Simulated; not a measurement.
# Angle-resolved view of the (100) face of CsCl-type SnSb (slab Sn2Sb3), part 2 of 4

Aim: the bands that angle-resolved photoemission would see on the (100) face of CsCl-type SnSb (slab Sn2Sb3), and the vacuum level.

DFT, PBEsol, plane-wave PAW, default files, scalar-relativistic (the session's first sound run).

So far, work function, upper face (eV): step 2 (relaxing the atoms) 4.63.

### Step 3. Bands by layer (continued)

A(k,E), top over k along the path and E. Zero: Fermi level.

Ten even steps from '_' (0.02 eV⁻¹) to '@' (1.49 eV⁻¹), each cell a mean:
```
####----::..--::::....**==++----==++::______--++==::--****##
++==::--::------==--==::**++++**==::________..++----==++**++
==--++==--::::::..::::##@@****++++::__________--++::--++++==
%%%%%%++::::::....::##@@##%%--::--::::________::##**::::==%%
@@%%::..--==....::++##--..==--____....::::::----**++----@@@@
::::==..--....::==##++::--::==..__..::==--........******--::
::....======++==####--::..::::--____....::------::--==....::
..::..==##++++@@%%==..______----::::..__________::::==--::..
__..--##====**##++::________..==++::::__________..::::--..__
::::##**--==##**----::......::==::..__::..::----======..::::
==++##==**%%**::____..::::::..::==--..==**========++**++--==
..====--++==..__________________--====::::----::..::**@@==..
**##++==--..____________________..--::____......------**@@**
%%++--::__________________________::--::::----::..::....**%%
++--..______________________________::==::....::::______::++
::..____________________________________::::::..________..::
**==..__________________________________________________--**
..==**==------------------------::____________________--==..
__..::==++==..________..........::::________________::==..__
__________..--::__________________::--____________--==::____
--::__________..--::..______..::----====..____..====::..::--
####--____________..::------::..______--==--======....==####
```
Columns: k along the path (Å⁻¹) from 0 to 3.06; rows upwards: E (eV) from -7.7 to 1.82.

A(k,E), middle over k along the path and E. Zero: Fermi level.

Ten even steps from '_' (0.02 eV⁻¹) to '@' (1.39 eV⁻¹), each cell a mean:
```
++++::==::..--::--::--@@****--::..----______::==--::==++++++
**++--++::::====****@@----==::====::________..----::++++****
====@@++::::::--..++--------%%####--__________----::--%%++==
++##%%==::::--..--::::##%%##==----::::________::**++::--====
##**....--++..::--::==::..::::__..::..::----====**==::::####
==....__--..::==::----::--::....__::--++--::....::++----::==
==..__::----**----==--::__::..::____::..::------::--==..::==
::==..::==++--==++==::______::..::::..__________::::++====::
..::==**++----****::________..::--..::____________::::++::..
++++@@@@==**%%%%++==::......::++::..__::______..::----::++++
%%%%@@%%%%****::......::--::::::==::__::::..::::--==++--**%%
..--==::::==..__________________--==::__..::::....::**@@--..
..==..::==..______________________----____....::--==**##==..
====----..________________________..==----====----++::..**==
**--..______________________________::##--::::====..____::**
::..__________________________________..==++==::__________::
==::____________________________________________________::==
..--==--::----::::::::......::::..____________________..--..
____::------..__________________..::________________..--..__
__________..::::__________________::--____________..--..____
--::__________..::::..______..::::::--::________..--::__::--
##++--____________..::--------..______--::..::::--....--++##
```
Columns: k along the path (Å⁻¹) from 0 to 3.06; rows upwards: E (eV) from -7.7 to 1.82.

Peaks of A(k,E) at the labelled points: for each region the eleven nearest the zero at most, each over 6 % of that point's highest, and the highest may be left out; weight and spread sum the levels within three half widths or 0.3 eV, so near peaks share levels. Peaks of the spectral function, the first 40 of 74 rows:

| point | weight on | E (eV) | A (1/eV) | weight near the peak | rms spread of levels (eV) |
| --- | --- | --- | --- | --- | --- |
| M | total | -7.4 | 3.902 | 3 | 0.16 |
| M | total | -5.36 | 3.071 | 2 | 0.108 |
| M | total | -5.2 | 3.114 | 2 | 0.108 |
| M | total | -4.36 | 4.738 | 2 | 0 |
| M | total | -3.84 | 4.702 | 2 | 0 |
| M | total | -2.56 | 4.414 | 2 | 0 |
| M | total | -1.08 | 2.4 | 1 | 0 |
| M | total | -0.32 | 2.92 | 2 | 0.225 |
| M | total | 0.14 | 6.729 | 3 | 0.014 |
| M | total | 1.02 | 3.703 | 2 | 0.082 |
| M | total | 1.7 | 4.524 | 2 | 0 |
| M | top | -7.4 | 1.558 | 1.012 | 0.133 |
| M | top | -5.2 | 1.188 | 0.755 | 0.108 |
| M | top | -4.36 | 1.493 | 0.604 | 0 |
| M | top | -3.84 | 2.121 | 0.934 | 0 |
| M | top | -2.56 | 1.122 | 0.499 | 0 |
| M | top | -1.08 | 0.617 | 0.247 | 0 |
| M | top | -0.3 | 0.838 | 1.491 | 0.175 |
| M | top | 0.14 | 2.733 | 1.244 | 0.014 |
| M | top | 1.04 | 1.206 | 0.635 | 0.081 |
| M | top | 1.7 | 1.739 | 0.776 | 0 |
| M | middle | -7.66 | 1.442 | 0.977 | 0.185 |
| M | middle | -7.3 | 0.931 | 0.977 | 0.185 |
| M | middle | -5.36 | 0.804 | 0.489 | 0.107 |
| M | middle | -4.36 | 1.75 | 0.791 | 0 |
| M | middle | -3.86 | 0.46 | 0.132 | 0 |
| M | middle | -2.56 | 2.17 | 1.002 | 0 |
| M | middle | -1.08 | 1.164 | 0.505 | 0 |
| M | middle | -0.32 | 1.245 | 0.53 | 0.094 |
| M | middle | 0.14 | 1.26 | 0.511 | 0.006 |
| M | middle | 0.98 | 1.302 | 0.73 | 0.081 |
| M | middle | 1.7 | 1.044 | 0.448 | 0 |
| Γ | total | -7.58 | 2.138 | 1 | 0 |
| Γ | total | -5.9 | 2.153 | 1 | 0 |
| Γ | total | -2.6 | 2.163 | 1 | 0 |
| Γ | total | -0.58 | 2.304 | 1 | 0 |
| Γ | total | 0.42 | 4.746 | 2 | 0 |
| Γ | total | 0.92 | 4.983 | 3 | 0.188 |
| Γ | total | 1.3 | 3.009 | 3 | 0.188 |
| Γ | top | -7.58 | 0.709 | 0.331 | 0 |

The DOS has structure finer than the step of the table below, so its rows give means over 2 eV, whole bins alone (the curve runs from -30.0 to 4.53 eV). Peaks (eV: height): total -28.9: 98.6, -21.4: 70.3; Sb 5p -1.4: 3.01, -0.1: 3.26, 1.0: 3.04, 2.2: 2.42; Sb 5s -10.0: 1.27, -9.6: 1.59, -9.1: 1.74, -8.7: 1.83; Sn 5p 2.3: 1.95, 2.9: 1.60, 3.3: 1.67, 3.7: 1.91; Sn 5s -7.1: 1.27, -6.3: 1.17, -5.9: 1.36, -0.4: 0.420.

Table of DOS by E, zero at the Fermi level; means over each step; values in states/eV/cell:

| E (eV) | total | Sb 5p | Sb 5s | Sn 5p | Sn 5s | Sn 4d | Sb 4d |
| --- | --- | --- | --- | --- | --- | --- | --- |
| -28 | 12.7 | 0.00133 | 1.7e-4 | 0.00430 | 9.6e-4 | 5.6e-4 | 12.7 |
| -26 | 0 | 0 | 0 | 0 | 0 | 0 | 0 |
| -24 | 0 | 0 | 0 | 0 | 0 | 0 | 0 |
| -22 | 9.98 | 0.00943 | 0.00308 | 0.00277 | 5.2e-4 | 9.96 | 6.7e-4 |
| -20 | 0.0207 | 1.5e-5 | 3.3e-6 | 5.7e-6 | 0 | 0.0207 | 0 |
| -18 | 0 | 0 | 0 | 0 | 0 | 0 | 0 |
| -16 | 0 | 0 | 0 | 0 | 0 | 0 | 0 |
| -14 | 0 | 0 | 0 | 0 | 0 | 0 | 0 |
| -12 | 0.348 | 0.0332 | 0.175 | 0.0384 | 0.101 | 0 | 0 |
| -10 | 1.69 | 0.154 | 1.01 | 0.336 | 0.182 | 0.00162 | 4.3e-4 |
| -8 | 1.63 | 0.227 | 0.922 | 0.113 | 0.359 | 0.00264 | 5.8e-4 |
| -6 | 1.34 | 0.201 | 0.342 | 0.0645 | 0.719 | 7.8e-4 | 8.0e-4 |
| -4 | 1.67 | 0.937 | 0.0832 | 0.594 | 0.0427 | 0.00163 | 9.9e-4 |
| -2 | 3.13 | 1.91 | 0.198 | 0.753 | 0.222 | 0.00373 | 0.00141 |
| 0 | 3.16 | 2.15 | 0.0802 | 0.622 | 0.214 | 0.00318 | 0.00126 |
| 2 | 3.35 | 1.77 | 0.0675 | 1.21 | 0.0953 | 0.00180 | 0.00144 |

Sums over each group's atoms; a table of it gives point samples, which can step over narrow peaks. Table of DOS of the group by E, zero at the Fermi level; 7 of 15 lines; values in states/eV:

| E (eV) | layer 1: Sb 5p | other layers: Sb 5p | layer 3: Sb 5p | layer 2: Sn 5p | other layers: Sn 5p | layer 3: Sb 5s | layer 1: Sb 5s |
| --- | --- | --- | --- | --- | --- | --- | --- |
| -14 | 0 | 0 | 0 | 0 | 0 | 0 | 0 |
| -12 | 0.00383 | 0.00383 | 0.00179 | 0.00302 | 0.00302 | 0.0457 | 0.0240 |
| -10 | 0.0546 | 0.0546 | 0.0559 | 0.207 | 0.207 | 0.417 | 0.321 |
| -8 | 0.0471 | 0.0471 | 0.0728 | 0.0262 | 0.0262 | 0.310 | 0.264 |
| -6 | 0.121 | 0.121 | 0.0625 | 0.0331 | 0.0331 | 0.260 | 0.193 |
| -4 | 0.316 | 0.316 | 0.535 | 0.390 | 0.390 | 0.0228 | 0.0454 |
| -2 | 0.464 | 0.464 | 0.397 | 0.259 | 0.259 | 0.0112 | 0.0306 |
| 0 | 0.986 | 0.986 | 0.763 | 0.355 | 0.355 | 0.0579 | 0.0378 |
| 2 | 0.656 | 0.656 | 0.630 | 0.621 | 0.621 | 0.0230 | 0.0131 |
| 4 | 0.310 | 0.310 | 0.250 | 0.644 | 0.644 | 0.00966 | 0.0259 |

Simulated valence spectra by photon energy, shown to 13 eV, since a deeper line would dwarf them at some energies; the 100 % can be that line's tail at the edge; this run's widths, added to any smearing of the DOS itself: Gaussian 0.45 eV, Lorentzian 0.2 eV plus 0.03 an eV of depth. The intensity by binding energy, zero at the Fermi level; values in % of the maximum within 13 eV:

| binding energy (eV) | 21.2 eV | 40.8 eV | 1486.7 eV | 2984.3 eV | 8047.8 eV |
| --- | --- | --- | --- | --- | --- |
| -1 | 3.31 | 4.58 | 5.96 | 4.88 | 3.84 |
| 0 | 63.9 | 64.5 | 62.7 | 61.9 | 57.0 |
| 1 | 82.6 | 86.7 | 83.0 | 82.6 | 77.8 |
| 2 | 73.6 | 76.3 | 76.4 | 75.8 | 71.4 |
| 3 | 84.0 | 84.2 | 87.9 | 87.3 | 82.1 |
| 4 | 52.8 | 49.8 | 55.3 | 53.9 | 48.8 |
| 5 | 10.6 | 13.7 | 20.6 | 19.6 | 19.7 |
| 6 | 12.9 | 31.1 | 66.3 | 71.4 | 88.6 |
| 7 | 17.5 | 37.9 | 76.1 | 81.4 | 99.4 |
| 8 | 9.77 | 28.9 | 60.2 | 63.7 | 78.3 |
| 9 | 12.1 | 36.3 | 76.0 | 80.8 | 99.7 |
| 10 | 13.7 | 33.7 | 67.6 | 70.6 | 84.7 |
| 11 | 6.77 | 23.6 | 46.2 | 46.3 | 53.7 |
| 12 | - | 12.4 | 23.4 | 20.1 | 20.1 |

Maxima picked by a test of local sharpness, so broad peaks and shoulders can be missing; peaks within 0.45 eV of a curve's cut are left out. Valence peaks, by row:

| photon energy (eV) | binding energy (eV) | height (% of the maximum within 13 eV) | main shell | its share (%) |
| --- | --- | --- | --- | --- |
| 21.2 | 9.65 | 14.37 | Sn 5p | 53.16 |
| 21.2 | 7.1 | 17.78 | Sb 5p | 80.13 |
| 21.2 | 2.65 | 94.54 | Sb 5p | 77.16 |
| 21.2 | 1.35 | 96.01 | Sb 5p | 85.1 |
| 21.2 | 0.35 | 100 | Sb 5p | 87.49 |
| 40.8 | 21.35 | 2816 | Sn 4d | 99.97 |
| 40.8 | 9.35 | 37.29 | Sb 5s | 54.43 |
| 40.8 | 7.1 | 38.21 | Sb 5p | 34.08 |
| 40.8 | 2.65 | 96.22 | Sb 5p | 75.03 |
| 40.8 | 1.35 | 99.64 | Sb 5p | 82.62 |
| 40.8 | 0.35 | 100 | Sb 5p | 84.62 |
| 1487 | 28.85 | 3961 | Sb 4d | 99.74 |
| 1487 | 21.35 | 2652 | Sn 4d | 99.11 |
| 1487 | 9.2 | 76.66 | Sb 5s | 70.01 |
| 1487 | 7.05 | 76.5 | Sn 5s | 42.08 |
| 1487 | 6.2 | 68.85 | Sn 5s | 46.77 |
| 1487 | 2.65 | 100 | Sb 5p | 55.67 |
| 1487 | 1.35 | 95.07 | Sb 5p | 65.17 |
| 1487 | 0.35 | 97.07 | Sb 5p | 69.31 |
| 2984 | 28.85 | 2199 | Sb 4d | 99.73 |
| 2984 | 21.35 | 1463 | Sn 4d | 99.07 |
| 2984 | 9.15 | 81.3 | Sb 5s | 75.77 |
| 2984 | 7.05 | 81.82 | Sn 5s | 45.4 |
| 2984 | 6.2 | 74.19 | Sn 5s | 50.08 |
| 2984 | 2.65 | 100 | Sb 5p | 54.97 |
| 2984 | 1.35 | 94.53 | Sb 5p | 64.65 |
| 2984 | 0.35 | 96.59 | Sb 5p | 68.89 |
| 8048 | 28.85 | 732.1 | Sb 4d | 99.7 |
| 8048 | 21.35 | 478.6 | Sn 4d | 98.92 |
| 8048 | 9.1 | 100 | Sb 5s | 83.42 |
| 8048 | 7.05 | 99.89 | Sn 5s | 50.14 |
| 8048 | 6.2 | 91.93 | Sn 5s | 54.49 |
| 8048 | 2.6 | 95.32 | Sb 5p | 49.42 |
| 8048 | 1.3 | 88.48 | Sb 5p | 59.07 |
| 8048 | 0.35 | 89.57 | Sb 5p | 63.74 |

The planar mean, electrostatic potential oscillates, so the rows of the table below give means over windows of 1.17 Å about each position, cut where the curve ends. Its maxima inside the range that stand out by 2 % of the span (Å: eV): 7.3: -3.56, 8.2: -1.37, 9.3: -0.377, 11.7: -0.377, 12.8: -1.37, 13.7: -3.56. Its minima: 6.4: -6.93, 7.6: -4.00, 8.8: -3.20, 10.5: -6.89, 12.3: -3.20, 13.4: -4.00, 14.6: -6.93.

From the Fermi level. Planar mean, electrostatic potential against z; means over each step:

z (Å), planar mean, electrostatic potential (eV) and a bar from the least value:
```
     0.58       4.64 ##############################
     1.75       4.64 ##############################
     2.92       4.63 ##############################
     4.09       4.42 #############################
     5.26       0.45 ##################
     6.43      -6.16 
     7.60      -3.28 ########
     8.77      -2.00 ############
     9.95      -4.16 ######
    11.11      -3.86 ######
    12.29      -2.04 ###########
    13.45      -3.44 ########
    14.62      -6.15 
    15.79       0.86 ####################
    16.96       4.44 #############################
    18.13       4.63 ##############################
    19.30       4.64 ##############################
    20.48       4.64 ##############################
```

The spectra weight each projected shell by its atomic cross section (Dirac–Hartree–Slater) and angular factor, for unpolarised light with the analyser at 60° from the beam. Broadening, on top of any smearing of the DOS itself: a Gaussian of 0.45 eV and a Lorentzian of 0.2 eV plus 0.03 times the binding energy (full widths), Fermi edge at 20 K. Each atom is damped by exp[−depth/(λ cos θ)], θ = 60° from the normal, λ from the universal curve. Curves are cut 10 eV under the photon energy, above any shell that the free atom's threshold puts out of reach, or at the lower edge of the window: 11.2 eV at 21.2 eV, 27.8 eV at 40.8 eV, 30 eV at 1486.7 eV, 30 eV at 2984.3 eV and 30 eV at 8047.8 eV. Dipole terms alone, which is rough above 3 keV; no background, satellites or final-state effects.

Share of each shell in the spectrum's area (%), by photon energy:

| shell | 21.2 eV | 40.8 eV | 1486.7 eV | 2984.3 eV | 8047.8 eV |
| --- | --- | --- | --- | --- | --- |
| Sb 5s | 0.6 | 2.0 | 2.2 | 4.2 | 13.4 |
| Sb 5p | 78.0 | 7.1 | 2.5 | 4.1 | 8.4 |
| Sb 4d | 0.0 | 0.0 | 56.9 | 53.8 | 42.1 |
| Sn 5s | 0.2 | 0.7 | 1.1 | 2.2 | 7.1 |
| Sn 5p | 21.2 | 1.4 | 0.8 | 1.4 | 2.8 |
| Sn 4d | 0.0 | 88.8 | 36.5 | 34.2 | 26.3 |

Regions along c: top from 12.2 to 18.7 Å, middle from 8.8 to 12.2 Å.

States with weight above 0.08 nearest the zero at M of the zone, within the window kept, -8.0 to 1.9 eV (levels that the program groups as degenerate share a row):

| E (eV) | weight, total | weight, top | weight, middle |
| --- | --- | --- | --- |
| -4.37 | 2.00 | 0.60 | 0.79 |
| -3.84 | 2.00 | 0.93 | 0.13 |
| -2.56 | 2.00 | 0.50 | 1.00 |
| -1.09 | 1.00 | 0.25 | 0.51 |
| -0.33 | 1.00 | 0.25 | 0.51 |
| 0.12 | 1.00 | 0.49 | 0.02 |
| 0.15 | 2.00 | 0.76 | 0.49 |
| 0.93 | 1.00 | 0.31 | 0.39 |
| 1.09 | 1.00 | 0.33 | 0.34 |
| 1.71 | 2.00 | 0.78 | 0.45 |

States with weight above 0.08 nearest the zero at Γ of the zone, within the window kept, -8.0 to 1.9 eV (levels that the program groups as degenerate share a row):

| E (eV) | weight, total | weight, top | weight, middle |
| --- | --- | --- | --- |
| -7.57 | 1.00 | 0.33 | 0.34 |
| -5.90 | 1.00 | 0.39 | 0.21 |
| -2.59 | 1.00 | 0.32 | 0.35 |
| -0.58 | 1.00 | 0.37 | 0.27 |
| 0.42 | 2.00 | 0.60 | 0.81 |
| 0.92 | 2.00 | 0.95 | 0.11 |
| 1.32 | 1.00 | 0.38 | 0.24 |

States with weight above 0.08 nearest the zero at X of the zone, within the window kept, -8.0 to 1.9 eV (levels that the program groups as degenerate share a row):

| E (eV) | weight, total | weight, top | weight, middle |
| --- | --- | --- | --- |
| -7.64 | 1.00 | 0.42 | 0.15 |
| -4.87 | 1.00 | 0.24 | 0.52 |
| -4.07 | 1.00 | 0.31 | 0.38 |
| -3.08 | 1.00 | 0.36 | 0.28 |
| -2.56 | 1.00 | 0.45 | 0.10 |
| -0.92 | 1.00 | 0.34 | 0.31 |
| -0.21 | 1.00 | 0.31 | 0.38 |

The largest force component on a free atom is 0.294 eV/Å, so the geometry isn't quite at rest for these settings. At the Fermi level the DOS is 4.19 states/eV a cell, and on the broadened curves Sb 5p holds 70 % of the total there.

Run time: 8.7 s on 4 threads of AMD EPYC 7B13 (Zen 3), shared host (SCF, states at listed k-points, fields at the nuclei and DOS, PBEsol, Sn2Sb3, 5 atoms, k-mesh 10×10×1, cutoff 420 eV).

(Continued in part 3 of 4.)

[Logs are printed without paths, hosts, clocks, repeated set-up lines and the standing remarks that a program may print on its own settings, such as how far it seeks lower states.]

[Hosts, paths, dates, database ids (printed as entryN), source tags and the programs' standing remarks are cut or masked in the printed files.]

[Maps of the electrostatic potential energy from the program leave out the sawtooth potential of an applied field or a dipole correction, so their vacuum need not be flat; work functions include it.]
